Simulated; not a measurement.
Two G0W0 runs on LiBH4 (Ama2).

Symmetry: Ama2, No. 40, orthorhombic system. Conventional cell: a = 6.395 Å, b = 5.632 Å, c = 5.579 Å, α = 90.00°, β = 90.00°, γ = 90.00°. Nearest to Li lie 8 H at 2.04 to 2.24 Å and 4 B at 2.52 to 2.58 Å. Nearest to B lie 4 H at 1.22 to 1.23 Å and 4 Li at 2.52 to 2.58 Å. H has 1 B at 1.23 Å and 3 H at 1.98 to 2.03 Å and 1 Li at 2.09 Å nearest. H has 1 B at 1.22 Å nearest. Nearest to H lie 1 B at 1.22 Å and 4 H at 1.92 to 2.06 Å and 2 Li at 2.04 Å. Farther neighbours are not listed.

```xyz
12
Lattice="6.3952 0.0000 0.0000 0.0000 2.8158 2.7895 0.0000 -2.8158 2.7895" Properties=species:S:1:pos:R:3 pbc="T T T"
Li    3.1976    0.0000    0.0306
Li    0.0000    0.0000    0.0306
B     4.7964   -1.3136    4.1731
B     1.5988    1.3136    4.1731
H     3.8041    1.0253    1.9263
H     2.5911   -1.0253    1.9263
H     5.7887    1.0253    1.9263
H     0.6065   -1.0253    1.9263
H     4.7964   -0.0967    4.2182
H     1.5988    0.0967    4.2182
H     4.7964   -1.5615    2.9774
H     1.5988    1.5615    2.9774
```

The cell and positions are those that the Materials Project relaxed with its own functionals (PBE, PBE+U or r2SCAN), kept fixed. PAW set soft_2, made with PBE.

The first (start PBE, 2×4×4 mesh, 68 empty bands, screening to 45 eV; 1 × NVIDIA H100 80GB HBM3 (shared by 3 runs) with 3 threads of AMD EPYC 7R13 (Zen 3), shared host) gave, on its mesh: starting gap 5.42 eV, G0W0 gap 7.65 eV, RPA ε∞ (mean) 2.46, 9.1 s.

Question: The second changes empty bands from 68 to 194 and screening cutoff (eV) from 45 to 90. What does it give?

It gave: starting gap 5.42 eV, G0W0 gap 7.91 eV, RPA ε∞ (mean) 2.41, 12 s. The G0W0 gap moves by +0.26 eV, +0.00 eV from the start and +0.26 eV from the correction. Σc changes by −0.37 eV at the valence top and −0.12 eV at the conduction bottom, and Σx − Vxc between them by +0.00 eV.

Limits: not at the basis limit; coarse k mesh.

[Paths, hosts, dates, memory and timing lines, banners, echoed tables and standing remarks are left out of the program output.]

[Logs are printed without paths, hosts, clocks, repeated set-up lines and the standing remarks that a program may print on its own settings, such as how far it seeks lower states.]

[Runs of the session that timed out or met a known fault of the program may be left out.]

[Cells called generated may have been cut or substituted from an entry of the Crystallography Open Database or the Materials Project.]

[Hosts, paths, dates, database ids (printed as entryN), source tags and the programs' standing remarks are cut or masked in the printed files.]
